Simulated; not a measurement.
## GaP (F-43m): free strain along [001] against strain, fitted and tested on a withheld row

System: GaP (F-43m), 1 P and 1 Ga in the cell. From the study “GaP (F-43m): modes against biaxial strain in the (001) plane”.

Method: DFT PBE, scalar-relativistic, plane waves, PAW; PAW set soft_1. Settings shared by all rows: cutoff 420 eV. Only the zone centre was solved, so an instability at another wavevector cannot show here.

Stress is positive in compression; energies are extrapolated to zero smearing, and E0 is that at rest; the axis is the normal of the plane; the edges not held and the atoms are relaxed in each cell.

The table, with one value held back:

```
strain (%)  free strain along [001] (%)
        -4                        3.313
        -3                        2.492
        -2                        1.667
        -1                        0.838
         0                        0.000
         1                       -0.838
         2                       -1.688
         3                            ?
         4                       -3.420
```

**Question.** What free strain along [001] should the row at strain = 3 % hold? Fit a suitable law to the other rows.

**Law.** A free edge answers a strain in proportion at first, so a cubic holds the ratio and its change. In symbols, y = c0 + c1 x + c2 x² + c3 x³, both in %, with free strain along [001] in %.

**Fit.** Least squares on 8 rows gives c0 = 0.002745, c1 = -0.83791, c2 = -0.0034902 and c3 = -2.3405e-4.

```
strain (%)  computed      fit  computed − fit
        -4     3.313   3.3135         -0.0005
        -3     2.492   2.4914          0.0006
        -2     1.667   1.6665          0.0005
        -1     0.838   0.8374          0.0006
         0     0.000   0.0027         -0.0027
         1    -0.838  -0.8389          0.0009
         2    -1.688  -1.6889          0.0009
         4    -3.420  -3.4197         -0.0003
```

At zero strain the ratio is −c1 = 0.838, which for a (001) plane of a cubic crystal is 2 C12/C11.

**Prediction.** At strain = 3 % the law predicts -2.5487 %. The computed value is -2.548 %, within one unit of its last digit of the prediction. The row lies between fitted rows, so this is an interpolation. The miss is of the size of the rounding of the printed values.

Measured cost of this study's runs, whether or not they are used above (PBE, GaP, 2 atoms, cutoff 420 eV), all on 4 threads of Arm Neoverse V1, shared host:

| run | k-mesh | runs | wall time |
| --- | --- | --- | --- |
| cell relaxation | 8×8×8 | 1 | 2.6 s |
| cell relaxation | 12×12×12 | 9 | 2.9 to 12 s each |
| DFPT phonons | 12×12×12 | 9 | 34 s to 2.2 min each |

[Logs are printed without paths, hosts, clocks, repeated set-up lines and the standing remarks that a program may print on its own settings, such as how far it seeks lower states.]

[Hosts, paths, dates, database ids (printed as entryN), source tags and the programs' standing remarks are cut or masked in the printed files.]
